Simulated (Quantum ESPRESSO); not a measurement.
# Near-edge structure at the Ti K edge of LaTiO3 (Pm-3m)

What does one-electron theory with a core hole give for the Ti K edge of LaTiO3 (Pm-3m)?

Program: Quantum ESPRESSO 7.5. Level of theory: X-ray absorption near-edge structure, plane-wave PAW PBEsol, one-electron final states by a Lanczos continued fraction, without spin-orbit coupling. Results are calculated unless marked as measured.

### 1. The structure

The structure is cubic, space group Pm-3m (No. 221). The conventional cell has a = 3.920 Å, b = 3.920 Å, c = 3.920 Å, α = 90.00°, β = 90.00°, γ = 90.00°. La has 12 O at 2.77 Å nearest. Nearest to Ti lie 6 O at 1.96 Å. Nearest to O lie 2 Ti at 1.96 Å and 4 La at 2.77 Å. Farther neighbours and most contacts between anions are not listed.

### 2. Ground state of the crystal

A plain self-consistent run shows whether there is a gap, which decides the set-up of the core-hole run.

Input file scf.in:

```
&control
   calculation='scf', prefix='x', pseudo_dir='../pp', outdir='tmp', tprnfor=.true.
/
&system
   ibrav=0, nat=5, ntyp=3, nbnd=21
   ecutwfc=75, ecutrho=560
   occupations='smearing', smearing='mv', degauss=0.015
/
&electrons
   conv_thr=5.0e-08, electron_maxstep=120
   mixing_beta=0.5
/
ATOMIC_SPECIES
La 1.0 La.pbesol-spfn-kjpaw.UPF
Ti3 1.0 Ti.pbesol-nx-kjpaw.UPF
O 1.0 O.pbesol-n-kjpaw.UPF
CELL_PARAMETERS angstrom
  3.92000000 0.00000000 0.00000000
  0.00000000 3.92000000 0.00000000
  0.00000000 0.00000000 3.92000000
ATOMIC_POSITIONS crystal
La   0.00000000 0.00000000 0.00000000
Ti3  0.50000000 0.50000000 0.50000000
O    0.50000000 0.00000000 0.50000000
O    0.00000000 0.50000000 0.50000000
O    0.50000000 0.50000000 0.00000000
K_POINTS automatic
7 7 7 0 0 0
```

Input file La.pbesol-spfn-kjpaw.ld1.in:

```
&input
   title='La', zed=57., rel=1, iswitch=3, dft='PBESOL',
   config='[Xe] 4f0.0 5d1.0 6s1.5 6p0.5'
/
&inputp
   file_pseudopw='La.pbesol-spfn-kjpaw.UPF', author='',
   lpaw=.true.,
   pseudotype=3,
   lloc=-1,
   rcloc=2.0,
   which_augfun='PSQ',
   rmatch_augfun_nc=.true.,
   nlcc=.true.,
   new_core_ps=.true.,
   rcore=1.1,
   tm=.true.,
   lgipaw_reconstruction=.true., use_paw_as_gipaw=.true.
/
8
5S  1  0  2.00  0.00  1.60  1.70  0.0
6S  2  0  1.50  0.00  1.60  1.70  0.0
5P  2  1  6.00  0.00  1.60  2.00  0.0
6P  3  1  0.50  0.00  1.60  2.00  0.0
5D  3  2  1.00  0.00  1.60  2.00  0.0
5D  3  2 -2.00  2.00  1.60  2.00  0.0
4F  4  3  0.00  0.00  1.00  1.50  0.0
4F  4  3 -2.00  0.20  1.00  1.50  0.0
```

Input file Ti.pbesol-nx-kjpaw.ld1.in:

```
&input
   title='Ti', zed=22., rel=1, iswitch=3, dft='PBESOL',
   config='[Ar] 4s2 4p0 3d2'
/
&inputp
   file_pseudopw='Ti.pbesol-nx-kjpaw.UPF', author='',
   lpaw=.true.,
   pseudotype=3,
   lloc=-1,
   rcloc=2.55,
   which_augfun='PSQ',
   rmatch_augfun_nc=.true.,
   nlcc=.true.,
   new_core_ps=.true.,
   rcore=1.3,
   tm=.true.,
   lgipaw_reconstruction=.true., use_paw_as_gipaw=.true.
/
6
4S  1  0  2.00  0.00  2.00  2.75  0.0
4S  1  0  0.00  3.00  2.00  2.75  0.0
4P  2  1  0.00  0.00  2.00  2.75  0.0
4P  2  1  0.00  3.00  2.00  2.75  0.0
3D  3  2  2.00  0.00  1.20  2.30  0.0
3D  3  2  0.00  0.30  1.20  2.30  0.0
```

Input file O.pbesol-n-kjpaw.ld1.in:

```
&input
   title='O', zed=8., rel=1, iswitch=3, dft='PBESOL',
   config='[He] 2s2 2p4'
/
&inputp
   file_pseudopw='O.pbesol-n-kjpaw.UPF', author='',
   lpaw=.true.,
   pseudotype=3,
   lloc=-1,
   rcloc=1.1,
   which_augfun='PSQ',
   rmatch_augfun_nc=.true.,
   nlcc=.true.,
   new_core_ps=.true.,
   rcore=0.7,
   tm=.true.,
   lgipaw_reconstruction=.true., use_paw_as_gipaw=.true.
/
4
2S  1  0  2.00  0.00  1.00  1.30  0.0
2S  1  0  0.00  1.00  1.00  1.30  0.0
2P  2  1  4.00  0.00  0.90  1.35  0.0
2P  2  1  0.00  0.05  0.90  1.35  0.0
```

Run with:

```bash
$ OMP_NUM_THREADS=1 mpirun --oversubscribe --bind-to none -np 4 pw.x -nk 4 -in scf.in > scf.out
```

The log of the run:

```text
     [... banner and references ...]
using ibrav=0 with symmetry is DISCOURAGED, use correct ibrav instead

     G-vector sticks info
     --------------------

     Using Slab Decomposition

     bravais-lattice index     =            0
     lattice parameter (alat)  =       7.4077  a.u.
     unit-cell volume          =     406.4946 (a.u.)^3
     number of atoms/cell      =            5
     number of atomic types    =            3
     number of electrons       =        33.00
     number of Kohn-Sham states=           21
     kinetic-energy cutoff     =      75.0000  Ry
     charge density cutoff     =     560.0000  Ry
     scf convergence threshold =      5.0E-08
     mixing beta               =       0.5000
     number of iterations used =            8  plain     mixing
     Exchange-correlation= SLA  PW   PSX  PSC
                           (   1   4  10   8   0   0   0)

     celldm(1)=   7.407726  celldm(2)=   0.000000  celldm(3)=   0.000000
     celldm(4)=   0.000000  celldm(5)=   0.000000  celldm(6)=   0.000000

     crystal axes: (cart. coord. in units of alat)
               a(1) = (   1.000000   0.000000   0.000000 )
               a(2) = (   0.000000   1.000000   0.000000 )
               a(3) = (   0.000000   0.000000   1.000000 )

     reciprocal axes: (cart. coord. in units 2 pi/alat)
               b(1) = (  1.000000  0.000000  0.000000 )
               b(2) = (  0.000000  1.000000  0.000000 )
               b(3) = (  0.000000  0.000000  1.000000 )

     PseudoPot. #1 for La:     Pseudo is Projector augmented-wave + core cor, Zval = 11.0

     PseudoPot. #2 for Ti:     Pseudo is Projector augmented-wave + core cor, Zval =  4.0

     ../pp/O.pbesol-n-kjpaw.UPF
     Pseudo is Projector augmented-wave + core cor, Zval =  6.0
     Shape of augmentation charge: PSQ
     Using radial grid of 1095 points,  4 beta functions with:
                l(1) =   0
                l(2) =   0
                l(3) =   1
                l(4) =   1
     Q(r) pseudized with 0 coefficients

     atomic species   valence    mass     pseudopotential
     La               11.00     1.00000     La( 1.00)
     Ti3               4.00     1.00000     Ti( 1.00)
     O                 6.00     1.00000     O ( 1.00)

     48 Sym. Ops., with inversion, found

   Cartesian axes

     site n.     atom                  positions (alat units)
         1        La     tau(   1) = (   0.0000000   0.0000000   0.0000000  )
         2        Ti3    tau(   2) = (   0.5000000   0.5000000   0.5000000  )
         3        O      tau(   3) = (   0.5000000   0.0000000   0.5000000  )
         4        O      tau(   4) = (   0.0000000   0.5000000   0.5000000  )
         5        O      tau(   5) = (   0.5000000   0.5000000   0.0000000  )

     number of k points=    20  Marzari-Vanderbilt smearing, width (Ry)=  0.0150
                       cart. coord. in units 2pi/alat
        k(    1) = (   0.0000000   0.0000000   0.0000000), wk =   0.0058309
        k(    2) = (   0.0000000   0.0000000   0.1428571), wk =   0.0349854
        k(    3) = (   0.0000000   0.0000000   0.2857143), wk =   0.0349854
        k(    4) = (   0.0000000   0.0000000   0.4285714), wk =   0.0349854
        k(    5) = (   0.0000000   0.1428571   0.1428571), wk =   0.0699708
[...]
k(   18) = (   0.2857143   0.2857143   0.4285714), wk =   0.1399417
        k(   19) = (   0.2857143   0.4285714   0.4285714), wk =   0.1399417
        k(   20) = (   0.4285714   0.4285714   0.4285714), wk =   0.0466472

     Dense  grid:    91047 G-vectors     FFT dimensions: (  60,  60,  60)

     Smooth grid:    35585 G-vectors     FFT dimensions: (  45,  45,  45)

     Initial potential from superposition of free atoms

     starting charge      32.9714, renormalised to      33.0000
     Starting wfcs are   41 randomized atomic wfcs
     Checking if some PAW data can be deallocated...

[...]
ethr =  1.18E-03,  avg # of iterations =  2.1

     total energy              =    -661.50051649 Ry
     estimated scf accuracy    <       0.03831918 Ry

     iteration #  4     ecut=    75.00 Ry     beta= 0.50
     Davidson diagonalization with overlap
     c_bands:  1 eigenvalues not converged
     ethr =  1.16E-04,  avg # of iterations = 10.4

     total energy              =    -661.53729773 Ry
     estimated scf accuracy    <       0.00828489 Ry

     iteration #  5     ecut=    75.00 Ry     beta= 0.50
     Davidson diagonalization with overlap
     ethr =  2.51E-05,  avg # of iterations = 10.1

     total energy              =    -661.54227111 Ry
     estimated scf accuracy    <       0.00339726 Ry

[...]
c_bands:  1 eigenvalues not converged
[...]
c_bands:  1 eigenvalues not converged
[...]
total energy              =    -661.54331092 Ry
[...]
iteration # 12     ecut=    75.00 Ry     beta= 0.50
     Davidson diagonalization with overlap
     ethr =  8.38E-08,  avg # of iterations =  5.7

     total energy              =    -661.54332049 Ry
     estimated scf accuracy    <       0.00000414 Ry

     iteration # 13     ecut=    75.00 Ry     beta= 0.50
     Davidson diagonalization with overlap
     ethr =  1.25E-08,  avg # of iterations = 10.2

     total energy              =    -661.54332239 Ry
     estimated scf accuracy    <       0.00000173 Ry

     iteration # 14     ecut=    75.00 Ry     beta= 0.50
     Davidson diagonalization with overlap
     ethr =  5.24E-09,  avg # of iterations =  7.6

     End of self-consistent calculation

          k = 0.0000 0.0000 0.0000 (  4457 PWs)   bands (ev):

   -20.1095  -6.8774  -5.9497  -5.9497  -3.6885  -3.6885  -3.6885   7.6904
     7.6904   7.6904   8.8287   8.8287   8.8287  10.1795  10.1795  10.1795
    13.0229  13.0229  13.0229  13.6005  13.6005

          k = 0.0000 0.0000 0.1429 (  4465 PWs)   bands (ev):

   -20.0982  -6.9420  -5.9849  -5.9407  -3.6705  -3.6705  -3.4966   7.4583
     7.6274   7.6274   8.5839   8.6163   8.6163   9.6058  10.0604  10.0604
    13.0646  13.4551  13.4551  13.8862  13.9764

          k = 0.0000 0.0000 0.2857 (  4460 PWs)   bands (ev):

   -20.0728  -7.1611  -5.9204  -5.9076  -3.6294  -3.6294  -3.1385   6.9478
[...]
13.1604  14.2901  14.2906  14.4226  14.6478

          k = 0.0000 0.0000 0.4286 (  4456 PWs)   bands (ev):

[...]
13.2389  14.6501  14.7773  14.7780  14.9291

          k = 0.0000 0.1429 0.1429 (  4467 PWs)   bands (ev):

[...]
13.4103  13.5409  13.5591  14.1678  14.3804

[...]
k = 0.2857 0.2857 0.4286 (  4473 PWs)   bands (ev):

[...]
14.5993  14.6179  14.8164  14.8872  15.0677

          k = 0.2857 0.4286 0.4286 (  4470 PWs)   bands (ev):

[...]
6.5675   6.8097   7.1679   7.1972   7.3639   9.5001   9.5596   9.9811
    14.6913  14.7160  14.8320  14.9668  15.1234

          k = 0.4286 0.4286 0.4286 (  4470 PWs)   bands (ev):

   -19.9618  -5.9826  -5.8139  -5.8139  -4.1087  -4.1087  -3.9457   5.9633
     6.8176   6.8176   6.9903   7.1589   7.1589   9.9229   9.9229  10.0196
    14.7493  14.7510  14.7945  15.0448  15.1682

     the Fermi energy is    13.8287 ev

!    total energy              =    -661.54332311 Ry
     total all-electron energy =    -19136.962531 Ry
     estimated scf accuracy    <       0.00000004 Ry
     smearing contrib. (-TS)   =       0.00058144 Ry
     internal energy E=F+TS    =    -661.54390456 Ry

     The total energy is F=E-TS. E is the sum of the following terms:
     one-electron contribution =      -3.94905272 Ry
     hartree contribution      =      28.19428586 Ry
     xc contribution           =    -114.98415910 Ry
     ewald contribution        =    -153.35686207 Ry
     one-center paw contrib.   =    -417.44811654 Ry

     convergence has been achieved in  14 iterations

     Forces acting on atoms (cartesian axes, Ry/au):

     atom    1 type  1   force =     0.00000000    0.00000000    0.00000000
     atom    2 type  2   force =     0.00000000    0.00000000    0.00000000
     atom    3 type  3   force =     0.00000000    0.00000000    0.00000000
     atom    4 type  3   force =     0.00000000    0.00000000    0.00000000
     atom    5 type  3   force =     0.00000000    0.00000000    0.00000000

     Total force =     0.000000     Total SCF correction =     0.000000

     XML data file, charge density, pseudopotentials, collected wavefunctions

=------------------------------------------------------------------------------=
   JOB DONE.
=------------------------------------------------------------------------------=
```

The job ended after 38 s (4 MPI ranks of Arm Neoverse V2, shared host; peak memory 0.32 GiB).

Absorbing atoms carry a label of their own (element plus a letter or digit), as the spectrum program needs them as separate species.

The mesh shows no gap, so the system is treated as a metal and the core electron is put at the Fermi level (neutral cell).

### 3. Spectrum without a core hole, Ti atom 2

This cheap baseline ignores the attraction of the hole: it shows the absorber's empty states as they are in the ground state.

The absorber has 6 O at 1.96 Å (octahedral, site symmetry m-3m).

Input file xspectra.in:

```
&input_xspectra
   calculation='xanes_dipole', edge='K'
   prefix='x', outdir='tmp', xiabs=2, xe0=13.8287
   xonly_plot=.false., x_save_file='xanes.sav'
   xniter=3000, xcheck_conv=20, xerror=0.005
   xcoordcrys=.false., xepsilon(1)=1, xepsilon(2)=0, xepsilon(3)=0
/
&plot
   xnepoint=413, xemin=-10, xemax=45, terminator=.true., cut_occ_states=.true.
   xgamma=0.4
/
&pseudos
   filecore='../Ti.wfc'
/
&cut_occ
   cut_desmooth=0.1, cut_stepl=0.05, cut_stepu=0.05, cut_ierror=1e-5
/
6 6 6 0 0 0
```

Run with:

```bash
$ OMP_NUM_THREADS=1 mpirun --oversubscribe --bind-to none -np 4 xspectra.x -nk 4 -in xspectra.in > xspectra.out
```

The log of the run:

```text
     [... banner and references ...]
Reading input_file

     calculation: xanes_dipole

     xepsilon  [cartesian coordinates]:   1.000000   0.000000   0.000000

     xonly_plot: FALSE
        => complete calculation: Lanczos + spectrum plot

     filecore (core-wavefunction file): ../Ti.wfc

     main plot parameters:
        cut_occ_states: TRUE
        gamma_mode:  constant
        -> using xgamma [eV]:  0.40
        xemin [eV]: -10.00
        xemax [eV]:  45.00
        xnepoint:  413
        xe0 [eV]:  13.828700 (energy zero read in input file)

[...]
Results of STEP 1 successfully written in x_save_file
     x_save_file name:
     ->  xanes.sav
     x_save_file version:  2

     ... End STEP 1 ...

     ... Begin STEP 2 ...

     The spectrum is calculated using the following parameters:
        xe0 [eV]:   13.8287
        the occupied states are elimintate from the spectrum
        xemin [eV]: -10.00
        xemax [eV]:  45.00
        xnepoint:  413
        constant broadening parameter [eV]:    0.400
        Core level energy [eV]:  -4966.
         (from electron binding energy of neutral atoms in X-ray data booklet)

     Cross-section successfully written in xanes.dat

     ... End STEP 2 ...

                                END JOB XSpectra
```

Elapsed: 65 s, on 4 MPI ranks; peak memory 0.28 GiB; 4.3 min of CPU time.

The Ti K spectrum, Ti atom 2, no core hole (energy from the energy zero of the input (xe0, at the border of filled and empty states); intensity scaled to a mean of 1 over the first 20 eV; the points at xe0, where the cut of filled states can leave a spike, are interpolated):

| E (eV) | intensity |
| --- | --- |
| -2.0 | 0.02 |
| -1.5 | 0.02 |
| -1.0 | 0.03 |
| -0.5 | 0.03 |
| 0.0 | 0.04 |
| 0.5 | 0.06 |
| 1.0 | 0.08 |
| 1.5 | 0.10 |
| 2.0 | 0.12 |
| 2.5 | 0.17 |
| 3.0 | 0.26 |
| 3.5 | 0.32 |
| 4.0 | 0.31 |
| 4.5 | 0.28 |
| 5.0 | 0.27 |
| 5.5 | 0.25 |
| 6.0 | 0.16 |
| 6.5 | 0.13 |
| 7.0 | 0.13 |
| 7.5 | 0.14 |
| 8.0 | 0.17 |
| 8.5 | 0.22 |
| 9.0 | 0.23 |
| 9.5 | 0.26 |
| 10.0 | 0.32 |
| 10.5 | 0.54 |
| 11.0 | 1.05 |
| 11.5 | 1.48 |
| 12.0 | 1.79 |
| 12.5 | 2.35 |
| 13.0 | 2.42 |
| 13.5 | 2.39 |
| 14.0 | 2.29 |
| 14.5 | 2.28 |
| 15.0 | 1.97 |
| 15.5 | 1.78 |
| 16.0 | 2.01 |
| 16.5 | 1.97 |
| 17.0 | 2.02 |
| 17.5 | 2.36 |
| 18.0 | 1.65 |
| 18.5 | 1.26 |
| 19.0 | 1.39 |
| 19.5 | 2.06 |
| 20.0 | 2.44 |
| 20.5 | 2.19 |
| 21.0 | 1.76 |
| 21.5 | 1.94 |
| 22.0 | 2.70 |
| 22.5 | 2.30 |
| 23.0 | 2.33 |
| 23.5 | 1.70 |
| 24.0 | 1.75 |
| 24.5 | 2.41 |
| 25.0 | 2.42 |
| 25.5 | 1.92 |
| 26.0 | 2.06 |
| 26.5 | 2.30 |
| 27.0 | 2.32 |
| 27.5 | 2.13 |
| 28.0 | 1.94 |
| 28.5 | 2.06 |
| 29.0 | 2.02 |
| 29.5 | 2.35 |
| 30.0 | 2.75 |
| 30.5 | 2.22 |
| 31.0 | 1.66 |
| 31.5 | 2.07 |
| 32.0 | 2.61 |

Main maxima below 30 eV (height): 3.3 eV (0.32), 12.7 eV (2.52), 13.6 eV (2.44), 20.0 eV (2.46), 22.0 eV (2.71), 22.8 eV (2.44) and 24.7 eV (2.57). A K edge sees empty p states. The first eV above the zero hold little dipole weight, as the lowest empty bands are of d character; the main edge, of 4p character, rises through 0.6 near 11 eV above the zero.

### 4. Another broadening

The final state's lifetime shortens with energy, so measured features broaden above the edge; the saved Lanczos coefficients are redrawn with a width that grows.

Input file xspectra_plot.in:

```
&input_xspectra
   calculation='xanes_dipole', edge='K'
   prefix='x', outdir='tmp', xiabs=2, xe0=13.8287
   xonly_plot=.true., x_save_file='xanes.sav'
   xniter=3000, xcheck_conv=20, xerror=0.005
   xcoordcrys=.false., xepsilon(1)=1, xepsilon(2)=0, xepsilon(3)=0
/
&plot
   xnepoint=413, xemin=-10, xemax=45, terminator=.true., cut_occ_states=.true.
   gamma_mode='variable', gamma_energy(1)=4, gamma_energy(2)=25, gamma_value(1)=0.47, gamma_value(2)=4
/
&pseudos
   filecore='../Ti.wfc'
/
&cut_occ
   cut_desmooth=0.1, cut_stepl=0.05, cut_stepu=0.05, cut_ierror=1e-5
/
6 6 6 0 0 0
```

Run with:

```bash
$ OMP_NUM_THREADS=1 xspectra.x -in xspectra_plot.in > xspectra_plot.out
```

The log of the run:

```text
     [... banner and references ...]
Reading input_file
     -------------------------------------------------------------------------

     calculation: xanes_dipole

     xonly_plot: TRUE
        => only the spectrum plot

     main plot parameters:
        cut_occ_states: TRUE
        gamma_mode:  variable
        -> first, constant up to point ( 4.00, 0.47) [eV]
        -> then, linear up to point (25.00, 4.00) [eV]
        -> finally, constant up to xemax
        xemin [eV]: -10.00
        xemax [eV]:  45.00
        xnepoint:  413
[...]
xemin [eV]: -10.00
        xemax [eV]:  45.00
        xnepoint:  413
        energy-dependent broadening parameter:
         -> first, constant up to point ( 4.00, 0.47) [eV]
         -> then, linear up to point (25.00, 4.00) [eV]
         -> finally, constant up to xemax
        Core level energy [eV]:  -4966.
         (from electron binding energy of neutral atoms in X-ray data booklet)

     Cross-section successfully written in xanes.dat

     -------------------------------------------------------------------------
                                END JOB XSpectra
     -------------------------------------------------------------------------
[key lines of the parts left out:]
Fermi level [eV]:  14.1848
```

Elapsed: 2.3 s, on 1 MPI rank; peak memory 0.05 GiB.

With a Lorentzian half width 0.47 eV up to 4 eV, rising linearly to 4 eV at 25 eV, the maxima are 3.5 eV (0.33), 14.3 eV (1.90) and 28.4 eV (2.01).

### 5. Supercell without a hole, the energy reference

The photon energy needs a difference of total energies, so the cell and mesh of the coming hole run are first run without a hole.

Input file scf.in:

```
&control
   calculation='scf', prefix='x', pseudo_dir='../pp', outdir='tmp', tprnfor=.true.
/
&system
   ibrav=0, nat=10, ntyp=3, nbnd=40
   ecutwfc=75, ecutrho=560
   occupations='smearing', smearing='mv', degauss=0.015
/
&electrons
   conv_thr=1.0e-07, electron_maxstep=120
   mixing_beta=0.5
/
ATOMIC_SPECIES
La 1.0 La.pbesol-spfn-kjpaw.UPF
Ti 1.0 Ti.pbesol-nx-kjpaw.UPF
O 1.0 O.pbesol-n-kjpaw.UPF
CELL_PARAMETERS angstrom
  3.92000000 0.00000000 3.92000000
  0.00000000 3.92000000 3.92000000
  -3.92000000 0.00000000 3.92000000
ATOMIC_POSITIONS crystal
La   0.00000000 0.00000000 0.00000000
La   0.50000000 0.00000000 0.50000000
Ti   0.25000000 0.50000000 0.75000000
Ti   0.75000000 0.50000000 0.25000000
O    0.50000000 0.00000000 0.00000000
O    0.00000000 0.00000000 0.50000000
O    0.00000000 0.50000000 0.00000000
O    0.50000000 0.50000000 0.50000000
O    0.00000000 0.50000000 0.50000000
O    0.50000000 0.50000000 0.00000000
K_POINTS automatic
7 7 7 0 0 0
```

Run with:

```bash
$ OMP_NUM_THREADS=1 mpirun --oversubscribe --bind-to none -np 4 pw.x -nk 4 -in scf.in > scf.out
```

The log of the run:

```text
     [... banner and references ...]
[banner, memory and clock lines left out]
Found identity + ( -0.5000  0.0000 -0.5000) symmetry
     This is a supercell, fractional translations are disabled
     using ibrav=0 with symmetry is DISCOURAGED, use correct ibrav instead

     G-vector sticks info

     bravais-lattice index     =            0
     lattice parameter (alat)  =      10.4761  a.u.
     unit-cell volume          =     812.9892 (a.u.)^3
[...]
atom    1 type  1   force =     0.00000000   -0.00000000   -0.00000000
     atom    2 type  1   force =     0.00000000   -0.00000000    0.00000000
     atom    3 type  2   force =    -0.00000000    0.00000000   -0.00000000
[...]
atom    9 type  3   force =     0.00000000    0.00000000    0.00000000
     atom   10 type  3   force =     0.00000000    0.00000000   -0.00000000

     Total force =     0.000000     Total SCF correction =     0.000000

     XML data file, charge density, pseudopotentials, collected wavefunctions
[key lines of the parts left out:]
!    total energy              =   -1323.08464923 Ry
the Fermi energy is    13.8778 ev
convergence has been achieved in  18 iterations
```

Wall time 2.4 min (4 MPI ranks); peak memory 0.61 GiB.

Reference energy: -520743.252 eV with the cores included.

[end of part 1 of 3]

[Banner, clock and machine lines of the logs are left out without a mark of their own.]

[Logs are printed without paths, hosts, clocks, repeated set-up lines and the standing remarks that a program may print on its own settings, such as how far it seeks lower states.]

[Hosts, paths, dates, database ids (printed as entryN), source tags and the programs' standing remarks are cut or masked in the printed files.]

[Lists of maxima count a maximum above −3 eV only where it reaches 4 % of the highest in the window and stands out from its surroundings by 2 % of it (1.5 % where it reaches 55 %); shoulders and weaker maxima are passed over, and of the rest the first, up to two pre-edge ones and the few strongest are named.]
